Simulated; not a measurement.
# CaO (Fm-3m): P_Ca, q = −1, part 2 of 2

How does the lattice of CaO (Fm-3m) respond to P_Ca at charge −1, and which states lie at the filling edge? The model is a cell of 54 host atoms with 1 Ca taken out and 1 P put in.

Plane-wave PAW DFT, r2SCAN; relaxation and single points of a defect supercell at fixed charge in a uniform background.

So far. Step 2 (Geometry, r2SCAN): Among the atoms that came to bonding distance: O28–P51 1.80 Å (from 2.40); O46–P51 1.80 Å (from 2.40).

## Step 3: Levels and charges at this geometry

Level of this step: plane-wave PAW DFT, r2SCAN; single point of a charged defect supercell on the structure relaxed with r2SCAN; PAW set soft_1.

The relaxed structure is kept and the sampling changed to a 2×2×2 shifted mesh. This run also reports how far each state near the gap is spread.

The sampling is now a 2×2×2 shifted mesh.

qm1.point/input.yaml reads:

```yaml
crystal:
  checkpoint: "../qm1.relax.run"
  host: checkpoint
total_charge: -1
basis:
  ecutwfc: 500
  xc_grid: 2
hamiltonian:
  xc: r2scan
  pseudopotentials: { kind: paw, paw: { folder: soft_1 } }
kpoints:
  mp_grid: { grid: [2, 2, 2], shift: [0.5, 0.5, 0.5] }
scf:
  occupations: { method: fermi_dirac, width: 0.01 }
  max_iter: 100
output:
  forces: true
  eigenvalues: true
  charged_corrections:
    epsilon: 3.85
    static_epsilon: 16.67
    defect_position: [0.666667, 0.666667, 0.333333]
  eigenstates: { localisation: true }
  populations: true
  band_densities: [{ bands: [v1, v1] }, { bands: [c1, c1] }]
  write_density: true
  write_potential: true
  volumetric_format: npy
  elf: true
checkpoint:
  read: "../qm1.relax.run"
  write: "../qm1.point.run"
  compress: false
  write_wavefunctions: false
  write_every: 100000
```

Launch:

```console
$ dft run input.yaml --threads 4 --pin off --max-ram 15073MiB --backend cpu --events-out ev --progress --plain --runs-dir out
```

Numbers of over 12 decimals in the logs are rounded to 6 here.

Log:

```text
[...]
crystal.checkpoint: the structure is that of <dir>, a `relax` run, at its step 14: its result, under r2scan at a charge of -1 e; 54 atoms read, 0 with a starting moment; crystal.structure_sha256 for this input is
[...]
Crystal: 54 atoms, lattice volume = 744.345 Å³
Basis set: ecut = 500 eV, 18883 PW (Γ), exchange–correlation on 150×150×150 points (8 copies of the dense FFT grid, shifted against one another)
Bands: 268, of which v1, the nominal top of the filled ones, is band 214 counted from 1 (213 counted from 0)
Symmetry: 1 space group operations
[...]
k-points: 4 of 8 (time reversal used)
[...]
SCF iter   6: F=-63560.797542 eV  HF=-63560.797542 eV  |F-HF|=5.81e-9  |Δ(HF+E_count)|=   1.31e-7  Δρ=3.23e-6  dr2=7.52e-8  dr2_τ=9.19e-9  ethr=2.34e-11  ⟨swp⟩=20.5  Hψ=10619  notcnv=0
SCF 1 converged in 6 iterations: F = -63560.797542 eV  dr2 = 7.52e-8
  Residual-converged pass: ⟨swp⟩=1.2  Hψ=1093  notcnv=0  max |occ|·‖R‖ = 5.3e-9 eV (tolerance 1.0e-8 eV)  dr2=7.52e-8  dr2_τ=9.19e-9  dr2_onsite=2.61e-9  max |Δocc| = 0.0e0
[...]
SCF converged after 6 iterations
Free energy (F): -63560.797542 eV
[...]
Internal energy: -63560.797542 eV  (E = F + TS)
E sigma→0 (E₀):  -63560.797542 eV
Fermi energy:    10.853842 eV
[...]
--- Forces (eV/Å), atoms counted from 1 ---
  atom   1  Ca     0.00150255     0.00089174    -0.00399746
  atom   2  O      0.00026437     0.00097811     0.00710953
  [... 25 atoms left out ...]
  atom  28  O     -0.01768371    -0.03497280    -0.06252082
  [... 3 atoms left out ...]
  atom  32  O      0.00490730    -0.00569314     0.00184791
  [... 1 atom left out ...]
  atom  34  O      0.03581209     0.05352418     0.01435222
  atom  35  Ca    -0.01975482     0.00388085     0.01163895
  [... 1 atom left out ...]
  atom  37  Ca     0.00019518     0.00023994     0.00080358
  [... 6 atoms left out ...]
  atom  44  O     -0.03698147    -0.01288891    -0.04656306
  [... 1 atom left out ...]
  atom  46  O      0.01512108     0.06659467     0.03435459
  [... 3 atoms left out ...]
  atom  50  O     -0.00451014    -0.00192043     0.01343417
  atom  51  P      0.00135209    -0.03192748     0.03887842
  [... 1 atom left out ...]
  atom  53  Ca    -0.01386196    -0.01706030     0.00002159
  [... 1 atom left out ...]
  max |Σ_I F_I| component: 8.41e-3 eV/Å
--- Charged-cell corrections in eV (Makov–Payne, q = -1.000 e, ε = 3.850 of the electrons, 16.670 with the ions) ---
[...]
E_corr1          = +0.595995  (monopole, q²α_M/2εL)
  F Makov-Payne    = n/a  (the rows are of the electrons' constant alone; dft place-levels tells what screens the charge)
[...]
--- Band table (eV) ---
[...]
[... further k-points left out ...]
--- Löwdin populations: 54 sites ---
  site symbol       q [e]
     0     Ca      8.3353
     1      O      7.3697
  [... 25 atoms left out ...]
    27      O      7.0480
  [... 3 atoms left out ...]
    31      O      7.3609
  [... 1 atom left out ...]
    33      O      7.3710
    34     Ca      8.3366
  [... 1 atom left out ...]
    36     Ca      8.3321
  [... 6 atoms left out ...]
    43      O      7.3710
  [... 1 atom left out ...]
    45      O      7.0481
  [... 3 atoms left out ...]
    49      O      7.3608
    50      P      4.8966
  [... 1 atom left out ...]
    52     Ca      8.3369
  [... 1 atom left out ...]
  spilling = 0.018806 (of n_electrons = 428.000000)
--- Band densities, each state counted as filled ---
  window                                       electrons  max residual (eV)  cut levels
  bands: [v1, v1]                               2.000000             1.1e-9           0
  bands: [c1, c1]                               2.000000             9.6e-5           0
```

The job ended after 2.1 min (4 threads of Arm Neoverse V1, shared host; peak memory 4.7 GiB).

Under r2SCAN at a 2×2×2 shifted mesh the largest force component on this structure is 0.07 eV/Å.

From eigenstates.tsv, first k-point; energies on the run's zero. The participation number counts the atoms that a state is spread over, of 54; bands count from 0.

```csv
spin,band,energy (eV),occupation,participation,largest share on,share
both,208,7.122,2.00,14.2,O50,0.15
both,209,7.208,2.00,10.1,O34,0.20
both,210,7.336,2.00,14.6,O44,0.15
both,211,7.366,2.00,14.8,O34,0.13
both,212,7.841,2.00,5.6,O44,0.28
both,213,10.004,2.00,4.2,P51,0.45
both,214,11.803,0.00,17.5,P51,0.18
both,215,12.047,0.00,40.6,Ca47,0.04
both,216,12.143,0.00,41.3,Ca3,0.04
both,217,12.306,0.00,32.2,P51,0.10
both,218,12.503,0.00,28.8,P51,0.11
```

Under r2SCAN at the first k-point of a 2×2×2 shifted mesh, the highest filled state is spread over 4 of 54 atoms, and the lowest empty one, 1.80 eV above it, is spread over 18 of 54 atoms.

Löwdin populations of the atoms near the centre, and their excess over far atoms of the same element, which can also hold differences between inequivalent host sites (the log counts sites from 0):

```csv
atom,distance from the centre (Å),electrons,excess
P51,0.86,4.897,-
O46,2.38,7.048,-0.322
O28,2.39,7.048,-0.322
O50,2.56,7.361,-0.009
O32,2.56,7.361,-0.009
O34,2.79,7.371,0.001
O44,2.79,7.371,0.001
Ca37,3.21,8.332,-0.004
```

Smooth density of the highest filled band in the bc plane at fractional x = 0.667, through the centre, with atoms of Ca and P within 0.45 Å of it.

Values in Å⁻³, 13 rows by 16 columns, each cell a mean:
```
0.00 0.00 0.00 0.00 0.00 0.00 0.00 0.00 0.00 0.00 0.00 0.00 0.00 0.00 0.00 0.00
0.00 0.00 0.00 0.00 0.00 0.00 0.00 0.00 0.00 0.00 0.00 0.00 0.00 0.00 0.00 0.00
0.00 0.00 0.00 0.00 0.00 0.00 0.00 0.00 0.00 0.00 0.00 0.00 0.00 0.00 0.00 0.00
0.00 0.00 0.00 0.00 0.00 0.00 0.00 0.00 0.00 0.00 0.01 0.01 0.00 0.00 0.00 0.00
0.00 0.00 0.00 0.00 0.00 0.00 0.00 0.00 0.00 0.00 0.00 0.01 0.00 0.00 0.00 0.00
0.00 0.00 0.00 0.00 0.00 0.00 0.00 0.00 0.02 0.03 0.02 0.00 0.00 0.00 0.00 0.00
0.00 0.00 0.00 0.00 0.00 0.00 0.01 0.02 0.03 0.15 0.12 0.02 0.00 0.00 0.00 0.00
0.00 0.00 0.00 0.00 0.00 0.00 0.01 0.07 0.16 0.07 0.13 0.06 0.01 0.00 0.00 0.00
0.00 0.00 0.00 0.00 0.01 0.01 0.01 0.03 0.11 0.13 0.02 0.02 0.01 0.00 0.00 0.00
0.00 0.00 0.00 0.00 0.00 0.00 0.00 0.00 0.01 0.02 0.02 0.00 0.00 0.00 0.00 0.00
0.00 0.00 0.00 0.00 0.00 0.00 0.00 0.00 0.00 0.00 0.00 0.00 0.00 0.00 0.00 0.00
0.00 0.00 0.00 0.00 0.00 0.00 0.00 0.00 0.00 0.00 0.00 0.00 0.00 0.00 0.00 0.00
0.00 0.00 0.00 0.00 0.00 0.00 0.00 0.00 0.00 0.00 0.00 0.00 0.00 0.00 0.00 0.00
```
Columns run along b (10.2 Å), rows up along c (10.2 Å). Atoms in or near the plane, at fractional coordinates: Ca at (0.98, 0.02), Ca at (0.00, 0.33), Ca at (0.00, 0.67), Ca at (0.33, 0.00), Ca at (0.34, 0.33), Ca at (0.30, 0.70), Ca at (0.67, 0.00), P at (0.58, 0.42), Ca at (0.67, 0.66).

Smooth density of the lowest empty band in the bc plane at fractional x = 0.667, through the centre, with atoms of Ca and P within 0.45 Å of it.

Ten steps, logarithmic in the rise over the least value, from '_' (0.00 Å⁻³) to '@' (0.13 Å⁻³), each cell a mean:
```
----::..______..::------::..______..::::--::..________..::
::::::::......__..::------..________....----..__________..
__..::::::::::..__....::::....__________..::....__________
____..::------::..__..............________......__________
____..::--==++==::..................______..............__
..____..::--++**==--::..______..::--::..............::::::
::::..__..::--++++====::________::++==--==--::....::------
----::..____..--++++==--..........--====++==::......::----
------::......::--==++**++----::::::::====--::______..::::
::----::..........::==******++++==--::::==++--..______....
....::........____..--++**##%%##**++--..::==--::..________
____..........____..::==**%%@@@@%%**==::__..::::....______
________............::--++%%@@@@@@##==::__....::::....____
..________..::----::::--==**%%%%**==----::::..::::::::....
::..________..--++==--::--==++**====****++--::::..::::::::
::::..________..--====::..::::::::++####**++--::......::::
::--::..______::==++==++==..____..==**##**++==::..____..::
::::--::........::==--==++--......::==++++==--::________..
..................::....----::::..::::------::..__________
________............______..::::::::........______________
__________..........________....::::....____________......
..__________..::--::..__________..::::..__________..::::::
::..________..::----::..________..::::::....______..::::::
::::..________::------::..______..::::::::::..______..::--
```
Columns run along b (10.2 Å), rows up along c (10.2 Å). Atoms in or near the plane, at fractional coordinates: Ca at (0.98, 0.02), Ca at (0.00, 0.33), Ca at (0.00, 0.67), Ca at (0.33, 0.00), Ca at (0.34, 0.33), Ca at (0.30, 0.70), Ca at (0.67, 0.00), P at (0.58, 0.42), Ca at (0.67, 0.66).

ELF in the bc plane at fractional x = 0.667, through the centre, with atoms of Ca and P within 0.45 Å of it. It is the smooth field of the valence electrons, not physical close to the nuclei.

Values, 13 rows by 16 columns, each cell a mean:
```
0.80 0.48 0.05 0.08 0.38 0.79 0.81 0.22 0.07 0.21 0.72 0.83 0.46 0.05 0.13 0.57
0.10 0.08 0.04 0.11 0.07 0.12 0.22 0.07 0.13 0.17 0.08 0.22 0.12 0.06 0.16 0.07
0.06 0.14 0.07 0.30 0.45 0.18 0.09 0.13 0.04 0.11 0.10 0.06 0.15 0.05 0.11 0.18
0.66 0.17 0.06 0.51 0.83 0.78 0.29 0.07 0.06 0.62 0.78 0.48 0.10 0.06 0.49 0.82
0.82 0.61 0.05 0.13 0.63 0.82 0.58 0.05 0.06 0.41 0.81 0.83 0.40 0.04 0.23 0.77
0.49 0.40 0.06 0.15 0.09 0.19 0.14 0.11 0.27 0.19 0.34 0.61 0.35 0.07 0.15 0.18
0.04 0.10 0.08 0.05 0.06 0.04 0.14 0.31 0.29 0.53 0.61 0.18 0.04 0.04 0.07 0.06
0.43 0.12 0.14 0.11 0.61 0.57 0.19 0.35 0.52 0.13 0.75 0.70 0.10 0.03 0.42 0.69
0.81 0.49 0.04 0.08 0.71 0.81 0.76 0.22 0.62 0.83 0.86 0.81 0.19 0.02 0.39 0.82
0.73 0.59 0.07 0.12 0.18 0.63 0.76 0.30 0.09 0.36 0.54 0.39 0.08 0.05 0.08 0.40
0.06 0.08 0.04 0.09 0.08 0.04 0.10 0.06 0.03 0.04 0.03 0.04 0.04 0.03 0.06 0.04
0.24 0.13 0.12 0.12 0.46 0.34 0.10 0.16 0.06 0.39 0.45 0.13 0.09 0.07 0.53 0.60
0.80 0.27 0.05 0.18 0.81 0.81 0.60 0.08 0.06 0.68 0.82 0.75 0.18 0.05 0.59 0.81
```
Columns run along b (10.2 Å), rows up along c (10.2 Å). Atoms in or near the plane, at fractional coordinates: Ca at (0.98, 0.02), Ca at (0.00, 0.33), Ca at (0.00, 0.67), Ca at (0.33, 0.00), Ca at (0.34, 0.33), Ca at (0.30, 0.70), Ca at (0.67, 0.00), P at (0.58, 0.42), Ca at (0.67, 0.66).

From the caveats of place-levels on the r2SCAN run of this state at a 2×2×2 shifted mesh, each cut to its opening words:

- charge −1: its alignment with the host at atomic sites is doubtful: the cell is too small to show whether the defect's potential has decayed: take a larger one

## Step 4: What came out

```yaml
charge: −1
total_moment: none, the run has no spin polarisation
energy_gained_in_the_first_finished_relaxation_of_this_state_as_set_up: 3.89 eV, from the randomly displaced start
largest_displacement_from_the_ideal_sites: 0.85 Å
neighbours_of_p51: O 1.80, O 1.80, Ca 2.82, O 2.97, O 2.97, Ca 2.99, Ca 2.99, Ca 2.99, Ca 2.99 Å
correction_by_place_levels_image_charge_and_alignment_r2scan: 0.24 eV
move_of_p51_off_its_site: 0.85 Å
highest_filled_state_at_the_first_k_point: spread over 4 of 54 atoms
lowest_empty_state_at_the_first_k_point: 1.80 eV above it, spread over 18 of 54 atoms
```

**Reading.** At charge −1 the cell relaxes by 3.89 eV from its start (a figure that depends in part on that start) in its first finished relaxation; after the last one (r2SCAN) atoms stand up to 0.85 Å from the ideal sites; at the first k-point the highest filled state is spread over 4 of 54 atoms and the lowest empty one lies 1.80 eV above it. place-levels (r2SCAN) holds charge −1 at 0 μB, and puts (0/−1) at 3.43 eV (no change of the lowest state) above the valence top, with a gap of 4.20 eV. The energy fell by 3.888 eV from the randomly displaced start; against the sites as typed, P51 ends farthest off, by 0.85 Å, once the mean shift is taken out. P51 ends 0.86 Å from where it was put, so the defect's name tells the start alone. Against a neutral run at the same places, place-levels reads the difference in charge as narrow (1.13 Å where it is widest against the cell, wide from 1.44 Å); the carrier so read can be that of either run. Limits: r2SCAN makes the gap too small and tends to spread out bound carriers.

[Logs are printed without paths, hosts, clocks, repeated set-up lines and the standing remarks that a program may print on its own settings, such as how far it seeks lower states.]

[Hosts, paths, dates, database ids (printed as entryN), source tags and the programs' standing remarks are cut or masked in the printed files.]

[A defect's name tells the site on which it was built; relaxed atoms can leave that site.]

[For some hosts the program warned that the k-mesh of the response run may be too coarse for force constants and the static dielectric constant; such warnings are not shown here.]
